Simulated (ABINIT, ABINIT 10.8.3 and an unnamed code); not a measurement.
# LiBr (Fm-3m): Bethe-Salpeter spectra with ABINIT

Aim: the absorption spectrum of LiBr (Fm-3m) with electron-hole interaction, and what each part of the kernel does.

Program: ABINIT 10.8.3 and the unnamed code. Level of theory: PBE and many-body steps on it, plane waves. Results are calculated unless marked as measured.

### 1. Set-up

Symmetry: Fm-3m, No. 225, cubic system. The conventional cell has a = 5.501 Å, b = 5.501 Å, c = 5.501 Å, α = 90.00°, β = 90.00°, γ = 90.00°. Li has 6 Br at 2.75 Å nearest. Nearest to Br lie 6 Li at 2.75 Å. Farther neighbours and most contacts between anions are not listed.

The cell and positions come from the Crystallography Open Database and are kept as given unless a step says otherwise.

### 2. Empty states on the mesh, 6×6×6 mesh, 176 bands

This step: ABINIT 10.8.3; DFT, PBE, plane waves, norm-conserving pseudopotentials.

The sums over transitions need many empty states on a uniform mesh; this step solves for them.

Input file run.abi:

```
acell 3*1.0 Angstrom
rprim 
  0.000000000000 2.750650000000 2.750650000000
  2.750650000000 0.000000000000 2.750650000000
  2.750650000000 2.750650000000 0.000000000000
ntypat 2
znucl 3 35
natom 2
typat 1 2
xred 
  0.000000000000 0.000000000000 0.000000000000
  0.500000000000 0.500000000000 0.500000000000
pp_dirpath "pseudos"
pseudos "Li.upf, Br.upf"
ecut 33
ngkpt 6 6 6
nshiftk 1
shiftk 0 0 0
kptopt 1
chksymbreak 0
irdden 1
istwfk *1
nband 176
prtvol 0
optdriver 6
gwr_task "HDIAGO"
paral_kgb 0
occopt 1
indata_prefix "in"
outdata_prefix "out"
tmpdata_prefix "tmp"
```

On the command line:

```
OMP_NUM_THREADS=1 mpirun -n 8 abinit run.abi > log
```

Log:

```text
.Version 10.8.3 of ABINIT. v10.8.2 released Aug 2026.

 Symmetries : space group Fm -3 m (#225); Bravais cF (face-center cubic)
[... echo of the input left out ...]
== DATASET  1 ==================================================================
-   mpi_nproc: 8, omp_nthreads: 1 (-1 if OMP is not activated)

--- !DatasetInfo
iteration_state: {dtset: 1, }
dimensions: {natom: 2, nkpt: 16, mband: 176, nsppol: 1, nspinor: 1, nspden: 1, mpw: 2637, }
cutoff_energies: {ecut:  33.0, pawecutdg:  -1.0, }
[...]
Direct band gap semiconductor
 Fundamental gap:     4.938 (eV)
   VBM:     0.621 (eV) at k: [ 0.0000E+00,  0.0000E+00,  0.0000E+00]
   CBM:     5.559 (eV) at k: [ 0.0000E+00,  0.0000E+00,  0.0000E+00]
 Direct gap:         4.938 (eV) at k: [ 0.0000E+00,  0.0000E+00,  0.0000E+00]

== END DATASET(S) ==============================================================
================================================================================

 -outvars: echo values of variables after computation  --------
           etotal      0.0000000000E+00
            nband         176
             nkpt          16
          spgroup         225
 [... the other variables as echoed above ...]

 Calculation completed.
```

Wall time 17 s (8 MPI ranks of AMD EPYC 7R43, shared host); peak memory 3.3 GiB; 2.2 min of CPU time.

This step gave:

* gap: 4.938 eV
* k of the valence top: 0, 0, 0
* k of the conduction bottom: 0, 0, 0
* least direct gap: 4.938 eV
* k points computed: 16
* lowest point of the top converged band, above the valence top: 132.1063 eV

On this mesh the gap is 4.938 eV.

The density comes from a self-consistent run that is not shown.

### 3. Screening, 6×6×6 mesh, 168 bands, screening to 209.5 eV

The RPA dielectric matrix is built and inverted for each q.

This step: RPA screening on PBE, plane waves, norm-conserving pseudopotentials.

run.abi, as its differences from that of step 2:

```diff
@@ -20,10 +20,11 @@
 chksymbreak 0
-irdden 1
 istwfk *1
-nband 176
-prtvol 0
-optdriver 6
-gwr_task "HDIAGO"
-paral_kgb 0
 occopt 1
+irdwfk 1
+optdriver 3
+nband 168
+ecuteps 7.7
+inclvkb 2
+awtr 1
+symchi 1
 indata_prefix "in"
```

Log:

```text
.Version 10.8.3 of ABINIT. v10.8.2 released Aug 2026.

 Symmetries : space group Fm -3 m (#225); Bravais cF (face-center cubic)
[... echo of the input left out ...]
== DATASET  1 ==================================================================
-   mpi_nproc: 8, omp_nthreads: 1 (-1 if OMP is not activated)

--- !DatasetInfo
iteration_state: {dtset: 1, }
dimensions: {natom: 2, nkpt: 16, mband: 168, nsppol: 1, nspinor: 1, nspden: 1, mpw: 2637, }
cutoff_energies: {ecut:  33.0, pawecutdg:  -1.0, }
[...]
--------------------------------------------------------------------------------
[... chi0 elements left out ...]
 For q-point:  0.000010 0.000020 0.000030
  dielectric constant =   3.1701
  dielectric constant without local fields =   3.7699

  Average fulfillment of the sum rule on Im[epsilon] for q-point    1 :     92.90  [%]
[... wings left out ...]
  q-point number  2        q = ( 0.166667, 0.000000, 0.000000) [r.l.u.]
--------------------------------------------------------------------------------
[... chi0 elements left out ...]
  Average fulfillment of the sum rule on Im[epsilon] for q-point    2 :     99.13  [%]

 [... 14 further q-points ...]
```

Wall time 54 s (8 MPI ranks); peak memory 2.1 GiB; 7.2 min of CPU time.

This step gave:

```
ε∞ with local fields, on this mesh, along the program's q direction : 3.170
the same without local fields                                       : 3.770
plasma frequency                                                    : 18.20 eV
plane waves in the screening matrix                                 : 283
```

Local fields lower ε∞ by 16 %.

### 4. Self-energy, 6×6×6 mesh, 168 bands, screening to 209.5 eV

The self-energy is evaluated for the states that the input lists, and the levels follow from it, in one-shot runs by the linearised quasiparticle equation.

This step: G0W0 on PBE, plane waves, norm-conserving pseudopotentials.

run.abi, as its differences from that of step 3:

```diff
@@ -23,8 +23,15 @@
 irdwfk 1
-optdriver 3
+optdriver 4
 nband 168
+gwcalctyp 0
+ecutsigx 33
+symsigma 1
+nkptgw 1
+kptgw 
+  0.0000000000 0.0000000000 0.0000000000
+bdgw 
+  3 9
 ecuteps 7.7
-inclvkb 2
-awtr 1
-symchi 1
+irdscr 1
+ppmodel 1
 indata_prefix "in"
```

Log:

```text
.Version 10.8.3 of ABINIT. v10.8.2 released Aug 2026.

 Symmetries : space group Fm -3 m (#225); Bravais cF (face-center cubic)
[... echo of the input left out ...]
== DATASET  1 ==================================================================
-   mpi_nproc: 8, omp_nthreads: 1 (-1 if OMP is not activated)

--- !DatasetInfo
iteration_state: {dtset: 1, }
dimensions: {natom: 2, nkpt: 16, mband: 168, nsppol: 1, nspinor: 1, nspden: 1, mpw: 2637, }
cutoff_energies: {ecut:  33.0, pawecutdg:  -1.0, }
[...]
7  11.140  -8.415  -3.746  -3.737   0.833  -0.201  -7.639   0.776  11.916
        8  11.140  -8.415  -3.746  -3.737   0.833  -0.201  -7.639   0.776  11.916
        9  11.140  -8.415  -3.746  -3.737   0.833  -0.201  -7.639   0.776  11.916

== END DATASET(S) ==============================================================
================================================================================

 -outvars: echo values of variables after computation  --------
           etotal      0.0000000000E+00
            nband         168
             nkpt          16
          spgroup         225
 [... the other variables as echoed above ...]

 Calculation completed.
```

The job ended after 12 s (8 MPI ranks; peak memory 2.1 GiB; 93 s of CPU time).

Numbers from this step:

```yaml
g0w0_gap_on_the_points_computed: 7.106 eV
starting_gap_on_the_mesh: 4.938 eV
k_of_the_valence_top: 0, 0, 0
k_of_the_conduction_bottom: 0, 0, 0
least_direct_g0w0_gap_on_the_computed_points: 7.106 eV
```

The gap on the mesh goes from 4.94 eV to 7.11 eV, a correction of +2.17 eV.

The gap opens by 2.168 eV; the next steps shift the empty bands rigidly by 2.168 eV.

### 5. Excitons

Light makes an electron and a hole together. The Bethe-Salpeter equation adds their screened attraction and their exchange, in a window of bands around the gap.

This step: Bethe-Salpeter equation on PBE with a scissors shift, plane waves, norm-conserving pseudopotentials.

run.abi, as its differences from that of step 4:

```diff
@@ -23,15 +23,17 @@
 irdwfk 1
-optdriver 4
-nband 168
-gwcalctyp 0
-ecutsigx 33
-symsigma 1
-nkptgw 1
-kptgw 
-  0.0000000000 0.0000000000 0.0000000000
-bdgw 
-  3 9
-ecuteps 7.7
+optdriver 99
+bs_calctype 1
+mbpt_sciss 2.168 eV
+bs_loband 3
+nband 8
+bs_exchange_term 1
+bs_coulomb_term 11
+bs_coupling 0
+bs_algorithm 1
+bs_freq_mesh 0 13 0.1 eV
+zcut 0.15 eV
+ecuteps 4
+ecutwfn 16.5
+inclvkb 2
 irdscr 1
-ppmodel 1
 indata_prefix "in"
```

Log:

```text
.Version 10.8.3 of ABINIT. v10.8.2 released Aug 2026.

 Symmetries : space group Fm -3 m (#225); Bravais cF (face-center cubic)
[... echo of the input left out ...]
== DATASET  1 ==================================================================
-   mpi_nproc: 8, omp_nthreads: 1 (-1 if OMP is not activated)

--- !DatasetInfo
iteration_state: {dtset: 1, }
dimensions: {natom: 2, nkpt: 16, mband: 8, nsppol: 1, nspinor: 1, nspden: 1, mpw: 934, }
cutoff_energies: {ecut:  16.5, pawecutdg:  -1.0, }
electrons: {nelect:   1.00000000E+01, charge:   0.00000000E+00, occopt:   1.00000000E+00, tsmear:   1.00000000E-02, }

 Exciton: Calculation of dielectric properties by solving the Bethe-Salpeter equation
 in frequency domain and reciprocal space on a transitions basis set.
 Based on a program developed by L. Reining, V. Olevano, F. Sottile,
 S. Albrecht, and G. Onida. Incorporated in ABINIT by M. Giantomassi.

.Using double precision arithmetic ; gwpc =  8

[... cell and pseudopotentials left out ...]
--------------------------------------------------------------------------------

 ==== K-mesh for the wavefunctions ====
 Number of points in the irreducible wedge :    16
[... list of points left out ...]
 Together with 48 symmetry operations and time-reversal symmetry
 yields   216 points in the full Brillouin Zone.

 ==== Q-mesh for the screening function ====
 Number of points in the irreducible wedge :    16
[... list of points left out ...]
 Together with 48 symmetry operations and time-reversal symmetry
 yields   216 points in the full Brillouin Zone.

 vcoul_init : cutoff-mode = AUXILIARY_FUNCTION
 q-points for optical limit:   1
     1)      0.000010    0.000020    0.000030
 setmesh: FFT mesh size selected  =    20x   20x   20
          total number of points  =         8000

 ==== Fundamental parameters for the solution of the Bethe-Salpeter equation: ====
 Algorithm: Direct diagonalization.
 Dimension of the v, W matrices,  npweps  = 113
 Cutoff for the wavefunctions,    npwwfn  = 893
 Number of k-points in the IBZ,   nkibz   = 16
 Highest empty band included,     nband   = 8
 === Spin UP ===
 Number of resonant transitions          1944
 Lowest occupied state                   3
 Highest occupied state                  5
 Lowest unoccupied state                 6
 Highest unoccupied state                8
 Minimum frequency [eV]           Emin    =   0.00
 Maximum frequency [eV]           Emax    =  13.00
 Frequency step [eV]              dE      =   0.10
 Lorentzian broadening [eV]       eta     =   0.15
 RPA L0 with KS energies and KS wavefunctions
 Scissors operator energy [eV] =          2.17
 Local fields effects (v term) included
 Excitonic effects (W term) included
 Full W_GG' included
 W is read from an external SCR file
 Resonant-only calculation (Hermitian case)

 Calculating epsilon_Macro(q-->0,w), along the following directions:
 q = (  0.955265  0.000000  0.000000) [r.l.u.]
 q = (  0.000000  0.955265  0.000000) [r.l.u.]
 q = (  0.000000  0.000000  0.955265) [r.l.u.]
 q = (  0.000000  0.827283  0.827283) [r.l.u.]
 q = (  0.827283  0.000000  0.827283) [r.l.u.]
 q = (  0.827283  0.827283  0.000000) [r.l.u.]
 Number of electrons calculated from density =    9.9947; Expected =   10.0000
 average of density, n =  0.035583
 r_s =    1.8861
 omega_plasma =   18.1960 [eV]

. Writing resonant excitonic Hamiltonian on file out_BSR; file size=   0.03 [Gb].
 Direct diagonalization of the resonant excitonic Hamiltonian, Matrix size= 1944
. Using LAPACK sequential version.
 Excitonic eigenvalues in eV up to n=   32
   6.41214   6.41589   6.41626   7.00511   7.03004   7.03208   7.29955   7.29985
   7.29986   7.30363   7.30365   7.32209   7.32622   7.32656   7.34658   7.34690
   7.36549   7.36550   7.36561   7.38890   7.39898   7.39939   7.40973   7.41059
   7.41075   7.43688   7.43688   7.58942   7.58963   7.62162   7.62990   7.63008

 First excitonic eigenvalue=    6.41 [eV]
 Last  excitonic eigenvalue=   16.08 [eV]

 GW  direct gap       7.11  0.00 [eV]
 EXC direct gap       6.41  0.00 [eV]
 EXC binding energy   0.69  0.00 [eV]

 Excitonic eigenvalues up to the GW energy gap [eV]
  1 (  6.41  0.00)
  2 (  6.42  0.00)
  3 (  6.42  0.00)
  4 (  7.01  0.00)
  5 (  7.03  0.00)
  6 (  7.03  0.00)

 Macroscopic dielectric function:
 omega [eV] <KS_RPA_nlf>  <GW_RPA_nlf>  <BSE>
   0.0000   3.3135   0.0000   2.8138   0.0000   3.0756   0.0000
   0.1000   3.3139   0.0012   2.8140   0.0005   3.0759   0.0009
   0.2000   3.3151   0.0024   2.8145   0.0011   3.0768   0.0018
   0.3000   3.3170   0.0036   2.8154   0.0016   3.0783   0.0026
   0.4000   3.3198   0.0047   2.8167   0.0022   3.0803   0.0035
   0.5000   3.3234   0.0060   2.8183   0.0027   3.0830   0.0044
   0.6000   3.3277   0.0072   2.8203   0.0033   3.0862   0.0053
   0.7000   3.3329   0.0084   2.8227   0.0039   3.0901   0.0062
   0.8000   3.3389   0.0097   2.8255   0.0044   3.0945   0.0072
   0.9000   3.3458   0.0110   2.8286   0.0050   3.0996   0.0081

 Writing KS-RPA macroscopic dielectric function without local fields to file: out_RPA_NLF_MDF
 Writing GW-RPA macroscopic dielectric function without local fields to file: out_GW_NLF_MDF
 Writing EXC Macroscopic dielectric function to file: out_EXC_MDF

== END DATASET(S) ==============================================================
================================================================================

 -outvars: echo values of variables after computation  --------
           etotal      0.0000000000E+00
            nband           8
             nkpt          16
          spgroup         225
 [... the other variables as echoed above ...]

 Calculation completed.
```

It took 37 s on 8 MPI ranks; peak memory 0.77 GiB; 4.8 min of CPU time.

Numbers from this step:

- direct gap of the transition levels: 7.106 eV
- transitions in the window: 1944
- first strong exciton (over a fiftieth of the strongest listed): 6.412 eV
- lowest state: 6.412 eV
- binding of the lowest state below the direct gap: 0.6939 eV
- Coulomb term of one mesh cell: 0.6204 eV

The binding is 1.1 times the screened Coulomb term of one mesh cell (0.62 eV), so it is not shown settled.

The lowest state lies at 6.412 eV, 0.694 eV under the direct gap.

Lines within 3 meV are set at the lowest of them, and the highest group, which the list may cut short, is left out. Exciton lines, with heights relative to the strongest:

```
position (eV)  lines merged  oscillator strength, relative
        6.412             1                             21
        6.416             2                             37
        7.005             1                             58
        7.030             2                            100
        7.300             3                            0.0
        7.304             2                            0.0
        7.322             1                            0.0
        7.326             2                            0.1
```

The ε₂ has structure finer than the step of the table below, so its rows give means over 0.5 eV, whole bins alone (the curve runs from 0 to 13 eV). Peaks (eV: height): BSE 6.40: 4.62, 7.00: 11.1, 8.40: 5.52, 10.10: 5.75; no electron-hole interaction 8.00: 3.98, 9.70: 9.08, 11.00: 9.33, 11.60: 8.12; Kohn-Sham, no shift 5.90: 3.94, 7.50: 9.23, 8.80: 9.41, 9.50: 8.04.

Mean over the three Cartesian directions of q; broadening 0.15 eV; transition window only. Limits: finite bands, cutoff and mesh; no spin-orbit coupling; exciton not shown settled in the k mesh. ε₂ against photon energy; means over each step:

```
photon energy (eV)      BSE  no electron-hole interaction  Kohn-Sham, no shift
               0.5  0.00445                       0.00274              0.00599
               1.0  0.00915                       0.00560               0.0123
               1.5   0.0143                       0.00862               0.0195
               2.0   0.0203                        0.0119               0.0280
               2.5   0.0276                        0.0157               0.0388
               3.0   0.0370                        0.0202               0.0536
               3.5   0.0498                        0.0257               0.0759
               4.0   0.0683                        0.0325                0.116
               4.5   0.0982                        0.0415                0.240
               5.0    0.153                        0.0539                0.634
               5.5    0.287                        0.0724                 1.36
               6.0     1.00                         0.104                 3.47
               6.5     3.51                         0.177                 3.35
               7.0     7.31                         0.553                 6.03
               7.5     3.38                         0.783                 7.08
               8.0     3.66                          3.25                 3.62
               8.5     4.69                          2.87                 7.02
               9.0     3.62                          5.46                 7.28
               9.5     2.86                          7.03                 6.94
              10.0     5.23                          4.31                 4.26
              10.5     4.47                          5.63                 2.48
              11.0     4.72                          8.09                 1.50
              11.5     4.52                          6.85                 1.02
              12.0     3.10                          5.21                0.520
              12.5     1.82                          2.83                0.222
```

[end of part 1 of 3]

[Paths, hosts, dates, memory and timing lines, banners, echoed tables and standing remarks are left out of the program output.]

[Logs are printed without paths, hosts, clocks, repeated set-up lines and the standing remarks that a program may print on its own settings, such as how far it seeks lower states.]

[Runs of the session that timed out or met a known fault of the program may be left out.]

[Hosts, paths, dates, database ids (printed as entryN), source tags and the programs' standing remarks are cut or masked in the printed files.]

[G0W0 gaps are taken among the corrected bands and points alone; a level outside them can change the order at an edge.]

[Where the unnamed code stands beside ABINIT at settings called matched, ABINIT's density can come from a denser mesh and the files from another edition; pairs whose starting gaps differed by over 0.03 eV were left out, so agreement reads better than it is.]
